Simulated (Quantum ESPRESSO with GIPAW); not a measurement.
# ZrO2: reducing one 17O shielding tensor by hand

A GIPAW calculation (PBEsol, plane-wave PAW, Quantum ESPRESSO with GIPAW in a patched development version; no macroscopic shape term) gives this shielding tensor, in ppm and Cartesian axes, for one O site of ZrO2 (atom 3; bound to Zr3; site symmetry 2mm):

```
   -157.90        0.00        0.00
      0.00      -98.09        0.00
      0.00        0.00     -262.79
```

The cell is the I4_1/amd form of a database entry, atoms relaxed, static and at 0 K.

**Task.** Find the isotropic shielding, the principal values, span and skew, and the reduced anisotropy and asymmetry.

1. The isotropic value is a third of the trace: (-157.90 − 98.09 − 262.79) / 3 = -172.9 ppm.

2. Line positions depend to first order on the symmetric part alone, (σ + σᵀ)/2, which here differs from the tensor by rounding at most. Less the isotropic value it is

```
     15.03        0.00        0.00
      0.00       74.84        0.00
      0.00        0.00      -89.86
```

3. For this traceless matrix D, let p = tr(D²)/6 = 2317 and q = det(D)/2 = -50528. With φ = arccos(q / p^(3/2)) / 3 = 38.98°, the eigenvalues are 2√p cos(φ + 120°·m): 74.8, 15.0 and -89.9. So σ11 = -262.8, σ22 = -157.9 and σ33 = -98.1 ppm.

4. Span Ω = σ33 − σ11 = 164.7 ppm. Skew κ = 3(σ_iso − σ22)/Ω = -0.27.

5. In the Haeberlen order, zz is the value farthest from σ_iso (-262.8), yy the nearest (-157.9). The reduced anisotropy is σ_zz − σ_iso = -89.9 ppm and η = (σ_yy − σ_xx)/(σ_zz − σ_iso) = 0.67.

6. From the shielding alone, a static powder pattern of a rigid site is 164.7 ppm wide, with its peak 59.8 ppm from the most shielded edge; the quadrupolar coupling of this nucleus reshapes it and can swamp it.

Wall times in the study that this comes from, which may hold more runs than are used here (PBEsol, ZrO2, 6 atoms, k-mesh 7×7×7, cutoff 55 Ry), all on 4 MPI ranks of Arm Neoverse N1, shared host:

| program | run | wall time |
| --- | --- | --- |
| Quantum ESPRESSO's pw.x | SCF | 7.7 min |
| Quantum ESPRESSO's gipaw.x | NMR shieldings | 38 min |

Each time is that of one step. Some steps read the files of earlier runs, which need not all be listed here.

[Banner, clock, file and message-heading lines were taken out of the pw.x and gipaw.x logs.]

[Logs are printed without paths, hosts, clocks, repeated set-up lines and the standing remarks that a program may print on its own settings, such as how far it seeks lower states.]

[Hosts, paths, dates, database ids (printed as entryN), source tags and the programs' standing remarks are cut or masked in the printed files.]

[This study's Quantum ESPRESSO runs used a patched development version (8.0dev).]
